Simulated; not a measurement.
**Al (Fm-3m) as a conductor: channels at the Fermi level**

Aim: how many channels does Al (Fm-3m) offer at the Fermi level, and how does that depend on direction?

Main program and level: unnamed code; plane-wave DFT, RPBE, PAW files; ballistic transport by layer matching (Landauer), zero bias.

**1. The starting structure**

Symmetry: Fm-3m, No. 225, cubic system. The conventional cell has a = 4.050 Å, b = 4.050 Å, c = 4.050 Å, α = 90.00°, β = 90.00°, γ = 90.00°. Al has 12 Al at 2.86 Å nearest.

**2. Ground state**

A single point of the primitive cell comes first: the pressure and the density of states show where the cell and the Fermi level stand, and the states by energy give velocity sums over the whole Fermi surface.

Input file input.yaml:

```yaml
crystal:
  lattice:
    - [0.0, 2.024805, 2.024805]
    - [2.024805, 0.0, 2.024805]
    - [2.024805, 2.024805, 0.0]
  atoms:
    - { symbol: Al, position: [0.0, 0.0, 0.0] }
hamiltonian:
  xc: rpbe
scf:
  occupations: { method: fermi_dirac, width: 0.1 }
kpoints:
  mp_grid: { grid: [17, 17, 17] }
output:
  states_by_energy: { minimum_broadening: 0.025 }
  dos: { projected: false, e_range: [-8, 6], de: 0.05 }
  forces: true
  stress: true
```

Command:

```
$ dft run input.yaml --threads 2 --pin off --max-ram 4096MiB --backend cpu --events-out ev --progress --plain --runs-dir out
```

Numbers of over 12 decimals in the logs are rounded to 6 here.

Output:

```text
Engine: dft, x86_64-unknown-linux-gnu
Pseudopotentials: kind: paw
Pseudopotential: Al, paw, valence charge 3, recommended cutoff 420 eV (normal), Al.paw
Functional definition: RPBE
  parameter kappa = 0.804
  parameter beta = 0.066725
  exchange = rpbe_x(kappa = kappa, mu = beta*pi^2/3)
  correlation = pbe_c(beta = beta)
Crystal: 1 atoms, lattice volume = 16.603 Å³
Basis set: ecut = 420 eV, 331 PW (Γ), exchange–correlation on 40×40×40 points (8 copies of the dense FFT grid, shifted against one another)
Bands: 6, of which v1, the nominal top of the filled ones, is band 2 counted from 1 (1 counted from 0)
Symmetry: 48 space group operations
Space group: Fm-3m (ITA 225), of the structure as read, at distance tolerance 2.6e-5 Å
k-points: 165 of 4913
Non-local potential: Al, projectors of the file, l = 0: 2, l = 1: 2, l = 2: 1
PAW form: soft (Blöchl's): semilocal exchange-correlation on the pseudo side does not see the compensation charge
PAW frozen core: Al, regenerated for the run's functional, and the local potential with it (the file was generated under x = pbe(κ = 0.804, μ = 0.219515), c = pbe(β = 0.066725))
PAW one-centre angular grid: Al, 110 points (default); XC on 64 Gauss nodes
Initial density: superposition of atomic densities (neutral atoms: chi_scale 0, normalization atom), corrected by the library's trained network
Initial wavefunctions: pseudopotential atomic-orbital guess
Functional: x = rpbe, c = pbe(β = 0.066725)
SCF iter   1: F=—  HF=-540.451143 eV  |F-HF|=—  |Δ(HF+E_count)|=         —  Δρ=1.84e-3  dr2=5.40e-4  ethr=1.77e-3  ⟨swp⟩=4.6  Hψ=8301  notcnv=0
preconditioner: auto → none  [metal: Δε(μ)=0.015 eV  Ē_g=13.190 eV  σ=0.100 eV  W_gap=0.04  n_scr=0 (ndim 8)  ℏωp=15.8 eV  f_vac=0.000  D(μ)=0.39/eV (n_scr^D=0)]
SCF iter   2: F=—  HF=-540.451018 eV  |F-HF|=—  |Δ(HF+E_count)|=   1.24e-4  Δρ=8.77e-4  dr2=1.21e-4  ethr=1.80e-5  ⟨swp⟩=1.1  Hψ=2324  notcnv=0
SCF iter   3: F=—  HF=-540.450994 eV  |F-HF|=—  |Δ(HF+E_count)|=   2.38e-5  Δρ=2.56e-5  dr2=1.12e-7  ethr=4.02e-6  ⟨swp⟩=1.9  Hψ=1159  notcnv=0
SCF iter   4: F=—  HF=-540.451030 eV  |F-HF|=—  |Δ(HF+E_count)|=   3.53e-5  Δρ=3.63e-6  dr2=1.53e-9  ethr=3.72e-9  ⟨swp⟩=2.0  Hψ=1195  notcnv=0
iter 5 did not close the SCF: its close was put off for the readings that it lacked (scf_convergence_deferred on its scf_iter line)
SCF iter   5: F=-540.451030 eV  HF=-540.451030 eV  |F-HF|=1.18e-11  |Δ(HF+E_count)|=   1.24e-9  Δρ=3.48e-7  dr2=1.36e-11  ethr=5.11e-11  ⟨swp⟩=1.0  Hψ=945  notcnv=0
SCF iter   6: F=-540.451030 eV  HF=-540.451030 eV  |F-HF|=0.00e0  |Δ(HF+E_count)|=  1.27e-11  Δρ=2.43e-8  dr2=5.90e-14  ethr=1.00e-12  ⟨swp⟩=1.7  Hψ=3015  notcnv=0
SCF 1 converged in 6 iterations: F = -540.451030 eV  dr2 = 5.90e-14
  greatest PAW one-centre occupation: 0.440 electrons in one spin orbital (limit 2), on the Al atom at site 0 (counted from 0), in its partial waves of l = 0
NSCF: frozen V_eff on 8 k-points
SCF converged after 6 iterations
Free energy (F): -540.451030 eV
Harris-Foulkes:  -540.451030 eV  (|F-HF|=0.00e0)
Internal energy: -540.438495 eV  (E = F + TS)
E sigma→0 (E₀):  -540.444762 eV
Entropy (-TS):   -0.012535 eV (-12.535 meV/atom)
Fermi energy:    7.976226 eV
--- Per-component energies (eV) ---
  E_band       = 10.721654
  E_kinetic    = 22.682109
  E_local      = 10.089931  (includes V_loc(G=0)·N_el)
  E_nonlocal   = 9.931594
  E_hartree    = 0.107139
  E_xc         = -39.798361
  E_vxc        = -28.790370  (∫ρ·V_xc dr)
  E_paw        = -470.070593  (= ΣΔE_a)
  E_vpaw       = -3.405887  (= ΣTr[D̂ρ^β])
  E_aug_tail   = -0.000001  (compensation charges beyond the density's cutoff)
  E_ewald      = -73.363052
  E_core_change = -0.017261  (= ΣΔE_core)
  E_smearing   = -0.012535  (= −TS)
  E_closure    = 0.000000  (closes the sum)
  Σ components = -540.451030   (vs F -540.451030, Δ=0.00e0)
--- Forces (eV/Å), atoms counted from 1 ---
  atom   1  Al    -0.00000000    -0.00000000     0.00000000
  max |Σ_I F_I| component: 6.37e-32 eV/Å
--- Stress (GPa, compression-positive) ---
        0.935463      -0.000000      -0.000000
       -0.000000       0.935463       0.000000
       -0.000000       0.000000       0.935463
  P = ⅓ Tr σ = 0.9355 GPa (9.355 kbar)
--- Band table (eV; the first three rows and the last of 165) ---
  k-point 0: bands = ["-3.1100", "20.4950", "20.4950", "20.4950", "22.1260", "22.1260"]
  k-point 1: bands = ["-3.0163", "18.8980", "20.1817", "20.1817", "22.5851", "22.5851"]
  k-point 2: bands = ["-2.7357", "16.5567", "19.6650", "19.6650", "22.6831", "23.5003"]
  k-point 164: bands = ["6.3960", "7.4096", "8.4798", "9.3857", "23.0311", "23.8083"]
```

It took 17 s on 2 threads of AMD EPYC 9R45, shared host; peak memory 0.69 GiB; 32 s of CPU time.

Numbers from this step:

```
free energy             : -540.4510 eV
energy at zero smearing : -540.4448 eV
Fermi energy            : 7.976 eV
pressure                : 0.9355 GPa
```

The density of states has structure finer than the step of the table below, so its rows give means over 0.5 eV, whole bins alone (the curve runs from -8 to 6 eV). Peaks (eV: height): -4.80: 0.349, -3.55: 0.396, -3.00: 0.410, -0.75: 0.456, 5.65: 0.622.

Cut short of the highest computed levels, where the bands run out. Table of density of states by energy, zero at the Fermi level; means over each step:

```
energy (eV)  density of states (states/eV a cell)
       -7.5                                 0.225
       -7.0                                 0.242
       -6.5                                 0.258
       -6.0                                 0.274
       -5.5                                 0.289
       -5.0                                 0.324
       -4.5                                 0.323
       -4.0                                 0.304
       -3.5                                 0.354
       -3.0                                 0.387
       -2.5                                 0.377
       -2.0                                 0.339
       -1.5                                 0.342
       -1.0                                 0.411
       -0.5                                 0.404
        0.0                                 0.362
        0.5                                 0.430
        1.0                                 0.439
        1.5                                 0.420
        2.0                                 0.442
        2.5                                 0.460
        3.0                                 0.470
        3.5                                 0.477
        4.0                                 0.495
        4.5                                 0.506
        5.0                                 0.544
        5.5                                 0.590
```

The pressure of 0.94 GPa shows that this functional would expand the cell, by an amount that the stiffness sets; the lattice is kept as given.

**3. Current along the normal of (100)**

The cell is set up so that its first two vectors span the (100) plane. A perfect crystal passes every channel, so the count of right-moving states at the Fermi level is the result. The mesh across the current, 28×28, is finer than the density's, because channels open and close sharply across the zone. Energies from -0.27 to 0.27 eV in steps of 0.036 eV cover the slope of the Fermi function at 300 K, so the program can form a conductance.

System of this step: Al. It takes space group Fm-3m (No. 225, cubic). The conventional cell has a = 4.050 Å, b = 4.050 Å, c = 4.050 Å, α = 90.00°, β = 90.00°, γ = 90.00°. Nearest to Al lie 12 Al at 2.86 Å. built on the (1 0 0) plane.

Input file input.yaml:

```yaml
crystal:
  lattice:
    - [2.8635066922, 0.0, 0.0]
    - [0.0, 2.8635066922, 0.0]
    - [0.0, 0.0, 4.04961]
  atoms:
    - { symbol: Al, position: [0.0, 0.0, 0.0] }
    - { symbol: Al, position: [0.5, 0.5, 0.5] }
hamiltonian:
  xc: rpbe
scf:
  occupations: { method: fermi_dirac, width: 0.1 }
kpoints:
  mp_grid: { grid: [14, 14, 10] }
output:
  transmission:
    leads: [[0, 0]]
    kmesh: [28, 28]
    e_range: [-0.27, 0.27]
    de: 0.036
```

Output:

```text
[...]
Crystal: 2 atoms, lattice volume = 33.205 Å³
Basis set: ecut = 420 eV, 657 PW (Γ)
Bands: 7, of which v1, the nominal top of the filled ones, is band 3 counted from 1 (2 counted from 0)
Symmetry: 32 space group operations
[...]
k-points: 216 of 1960
[...]
SCF iter   1: F=—  HF=-1080.893698 eV  |F-HF|=—  |Δ(HF+E_count)|=         —  Δρ=1.87e-3  dr2=1.16e-3  ethr=1.77e-3  ⟨swp⟩=5.0  Hψ=11943  notcnv=0
[...]
SCF iter   6: F=-1080.893436 eV  HF=-1080.893436 eV  |F-HF|=2.27e-13  |Δ(HF+E_count)|=  3.07e-11  Δρ=1.27e-8  dr2=3.14e-14  ethr=1.00e-12  ⟨swp⟩=1.2  Hψ=4084  notcnv=0
SCF 1 converged in 6 iterations: F = -1080.893436 eV  dr2 = 3.14e-14
[...]
transmission: 60 of 600 steps passed
transmission: 120 of 600 steps passed
[...]
transmission: 600 of 600 steps passed
SCF converged after 6 iterations
Free energy (F): -1080.893436 eV
[...]
Internal energy: -1080.865525 eV  (E = F + TS)
E sigma→0 (E₀):  -1080.879480 eV
Entropy (-TS):   -0.027911 eV (-13.956 meV/atom)
Fermi energy:    7.992568 eV
[...]
--- Band table (eV; the first three rows and the last of 216) ---
[...]
--- Transmission ---
  basis      : 69 plane waves across, 5 finite elements along
  points     : 120, standing for a mesh of 28 x 28
  filling    : by the input's occupations and mesh, since the crystals that have channels conduct as metals do. If one of these is a semiconductor, that mesh has misplaced its level
  energies   : 16 from -0.270000 to 0.270000 eV about the Fermi level, 0.036000 eV apart; the leads are filled to 0.000000 eV, and channels, transmission and decay are at 0.018000 eV
  crystal 0  : Al2, at the sites [0, 0], period 4.0496 Å: whole cells are its period
    offset         : up to 0.0000 Å between an atom of the period and one for which it stands
    filled         : 5.4 meV over the level at which it is neutral
    channels       : 1.613520e0 a spin
    conductance    : 1.5214e15 S/m² at 300 K; may be off by some 0.0 % by where its bands' edges are placed, 5.0 % from the k-mesh, 0.1 % from the distance to neutral
    slowest decay  : 0.0247 /Å at (0.5000, 0.4643)
```

It took 12 s on 2 threads; peak memory 0.39 GiB; 23 s of CPU time.

Numbers from this step:

```
free energy                                : -1080.8934 eV
energy at zero smearing                    : -1080.8795 eV
Fermi energy                               : 7.993 eV
cell area                                  : 8.200 Å²
ballistic conductance of the lead          : 1.52e15 S/m²
estimated errors of the lead's conductance : 0, 5, 0.1 % (band edges, k-mesh, distance from neutral)
lead conductance per cell                  : 1.610 G₀
```

Per spin. Open channels, zone mean, lead against energy, zero at the Fermi level:

```
energy (eV)  open channels, zone mean, lead
     -0.270                            1.50
     -0.234                            1.50
     -0.198                            1.57
     -0.162                            1.53
     -0.126                            1.55
     -0.090                            1.58
     -0.054                            1.61
     -0.018                            1.58
      0.018                            1.61
      0.054                            1.62
      0.090                            1.68
      0.126                            1.70
      0.162                            1.68
      0.198                            1.71
      0.234                            1.68
      0.270                            1.70
```

Open channels over k1 and k2. At -0.0180 eV from the Fermi level (the log's summary may quote the solved energy on the other side of it).

Ten even steps from '0' (0.00) to '9' (4.00), each cell a mean:
```
0993455555555555555555554399
4677435555333333333555534776
6447755533222222222335557744
4443773222222222222222377344
5555524222333555333222425555
5555322232355555553232223555
5555222232233333332232222555
5552222422222222222224222255
4442222442222222222244222244
5552223552222222222255322255
5552225552222222222255522255
5552224552222222222255422255
4442222442222222222244222244
5552222532222222222235222255
5554222222222222222222222455
4444322242344444443242223444
5555523222333555333222325555
4443663222222333222222366344
5437764422222222222224467734
6577534444333333333444435775
0984344444444444444444443489
7228444444444444444444444822
```
Columns: k1 (b1) from -0.5 to 0.464; rows upwards: k2 (b2) from -0.5 to 0.464.

K parallel (0, 0); listed up to 1.5 Å⁻¹. Im kz of the slowest decaying states against energy, zero at the Fermi level:

```
energy (eV)  decay 1 (Å⁻¹)  decay 2 (Å⁻¹)  decay 3 (Å⁻¹)
     -0.270           1.21           1.36              -
     -0.234           1.21           1.36              -
     -0.198           1.20           1.36              -
     -0.162           1.20           1.35              -
     -0.126           1.19           1.35              -
     -0.090           1.19           1.34              -
     -0.054           1.19           1.34           1.50
     -0.018           1.18           1.33           1.50
      0.018           1.18           1.33           1.49
      0.054           1.17           1.33           1.49
      0.090           1.17           1.32           1.49
      0.126           1.17           1.32           1.49
      0.162           1.16           1.31           1.48
      0.198           1.16           1.31           1.48
      0.234           1.15           1.30           1.48
      0.270           1.15           1.30           1.48
```

The program's largest error estimate for it is 5 %, from the k-mesh.

By hand: G/A = G0 N/A = 7.748×10⁻⁵ S × 1.610 / 8.200×10⁻²⁰ m² = 1.52×10¹⁵ S/m², with N the thermal mean of the channels per spin.

**4. Current along the normal of (110)**

The cell is set up so that its first two vectors span the (110) plane. A perfect crystal passes every channel, so the count of right-moving states at the Fermi level is the result.

This run holds the same structure in another cell (b 2.864 → 4.050 Å, c 4.050 → 2.864 Å).

Input file input.yaml:

```yaml
crystal:
  lattice:
    - [2.8635066922, 0.0, 0.0]
    - [0.0, 4.04961, 0.0]
    - [0.0, 0.0, 2.8635066922]
  atoms:
    - { symbol: Al, position: [0.0, 0.0, 0.0] }
    - { symbol: Al, position: [0.5, 0.5, 0.5] }
hamiltonian:
  xc: rpbe
scf:
  occupations: { method: fermi_dirac, width: 0.1 }
kpoints:
  mp_grid: { grid: [14, 10, 14] }
output:
  transmission:
    leads: [[0, 0]]
    kmesh: [28, 20]
    e_range: [-0.27, 0.27]
    de: 0.036
```

Output:

```text
[...]
Crystal: 2 atoms, lattice volume = 33.205 Å³
Basis set: ecut = 420 eV, 657 PW (Γ)
Bands: 7, of which v1, the nominal top of the filled ones, is band 3 counted from 1 (2 counted from 0)
Symmetry: 32 space group operations
[...]
k-points: 216 of 1960
[...]
SCF iter   1: F=—  HF=-1080.893700 eV  |F-HF|=—  |Δ(HF+E_count)|=         —  Δρ=1.87e-3  dr2=1.16e-3  ethr=1.77e-3  ⟨swp⟩=5.0  Hψ=11954  notcnv=0
[...]
SCF iter   6: F=-1080.893436 eV  HF=-1080.893436 eV  |F-HF|=0.00e0  |Δ(HF+E_count)|=  3.09e-11  Δρ=1.28e-8  dr2=3.04e-14  ethr=1.00e-12  ⟨swp⟩=1.2  Hψ=4076  notcnv=0
SCF 1 converged in 6 iterations: F = -1080.893436 eV  dr2 = 3.04e-14
[...]
transmission: 68 of 660 steps passed
transmission: 132 of 660 steps passed
[...]
transmission: 660 of 660 steps passed
SCF converged after 6 iterations
Free energy (F): -1080.893436 eV
[...]
Internal energy: -1080.865525 eV  (E = F + TS)
E sigma→0 (E₀):  -1080.879480 eV
Entropy (-TS):   -0.027911 eV (-13.956 meV/atom)
Fermi energy:    7.992568 eV
[...]
--- Band table (eV; the first three rows and the last of 216) ---
[...]
--- Transmission ---
  basis      : 101 plane waves across, 4 finite elements along
  points     : 165, standing for a mesh of 28 x 20
[...]
crystal 0  : Al2, at the sites [0, 0], period 2.8635 Å: whole cells are its period
[...]
filled         : 1.6 meV over the level at which it is neutral
    channels       : 2.126786e0 a spin
[...]
slowest decay  : 0.0133 /Å at (0.5000, 0.4000)
```

Run time: 30 s. Hardware: 2 threads; peak memory 0.4 GiB; 58 s of CPU time.

This step gave:

```
cell area                                  : 11.60 Å²
ballistic conductance of the lead          : 1.44e15 S/m²
estimated errors of the lead's conductance : 0, 6, 0 % (band edges, k-mesh, distance from neutral)
lead conductance per cell                  : 2.161 G₀
```

Per spin. Table of open channels, zone mean, lead by energy, zero at the Fermi level:

```
energy (eV)  open channels, zone mean, lead
     -0.270                            2.05
     -0.234                            2.06
     -0.198                            2.07
     -0.162                            2.06
     -0.126                            2.07
     -0.090                            2.10
     -0.054                            2.16
     -0.018                            2.17
      0.018                            2.13
      0.054                            2.20
      0.090                            2.23
      0.126                            2.19
      0.162                            2.24
      0.198                            2.27
      0.234                            2.26
      0.270                            2.24
```

Open channels over k1 and k2. At -0.0180 eV from the Fermi level (the log's summary may quote the solved energy on the other side of it).

Values, 12 rows by 16 columns, each cell a mean:
```
0.69 0.91 1.60 2.40 2.00 2.00 2.00 2.00 2.00 2.00 2.00 2.00 2.43 1.91 1.14 1.26
2.00 3.60 2.43 1.23 2.46 2.00 2.00 2.00 2.00 2.00 2.00 2.00 2.20 1.40 3.20 3.60
3.14 3.54 2.83 1.00 1.89 2.00 2.00 2.00 2.00 2.00 2.00 2.00 1.46 1.57 3.37 2.86
3.83 2.17 2.77 1.86 1.86 2.14 2.00 2.00 2.00 2.00 2.00 2.57 1.00 2.71 2.37 2.83
2.57 2.86 2.14 1.69 1.77 2.17 2.29 2.80 2.80 2.69 2.03 2.54 1.00 2.14 2.43 2.89
2.00 2.51 2.89 2.54 2.29 2.80 2.31 3.00 3.00 2.77 2.31 3.11 2.11 2.51 2.91 2.17
2.17 2.91 2.37 1.34 1.60 2.23 1.86 3.00 3.00 2.66 1.69 2.49 1.00 1.80 2.77 2.66
3.43 2.46 2.43 1.86 1.86 2.14 2.14 2.20 2.20 2.20 2.06 2.57 1.00 2.60 2.14 2.94
3.49 2.86 2.83 1.34 1.60 2.06 2.00 2.00 2.00 2.00 2.00 2.23 1.00 2.03 2.97 2.80
2.57 3.83 2.77 1.00 2.57 2.00 2.00 2.00 2.00 2.00 2.00 2.00 2.14 1.46 3.60 3.31
1.37 2.17 1.89 2.00 2.11 2.00 2.00 2.00 2.00 2.00 2.00 2.00 2.37 1.63 2.00 2.69
0.00 0.00 0.91 3.43 2.00 2.00 2.00 2.00 2.00 2.00 2.00 2.00 2.69 2.57 0.23 0.00
```
Columns: k1 (b1) from -0.5 to 0.464; rows upwards: k2 (b2) from -0.5 to 0.45.

K parallel (0, 0); listed up to 1.5 Å⁻¹. The Im kz of the slowest decaying states by energy, zero at the Fermi level:

```
energy (eV)  decay 1 (Å⁻¹)  decay 2 (Å⁻¹)
     -0.270           1.36           1.37
     -0.234           1.35           1.37
     -0.198           1.35           1.37
     -0.162           1.35           1.36
     -0.126           1.34           1.36
     -0.090           1.34           1.36
     -0.054           1.33           1.36
     -0.018           1.33           1.35
      0.018           1.32           1.35
      0.054           1.32           1.35
      0.090           1.32           1.34
      0.126           1.31           1.34
      0.162           1.31           1.34
      0.198           1.30           1.33
      0.234           1.30           1.33
      0.270           1.29           1.33
```

The ballistic conductance of the lead is 1.4e15 S/m², 5.1 % under the 1.5e15 S/m² of the last finished run, within the error estimates, leads' steps apart, of 5 and 6 %.

(Continued in part 2 of 2.)

[Logs are printed without paths, hosts, clocks, repeated set-up lines and the standing remarks that a program may print on its own settings, such as how far it seeks lower states.]

[Hosts, paths, dates, database ids (printed as entryN), source tags and the programs' standing remarks are cut or masked in the printed files.]
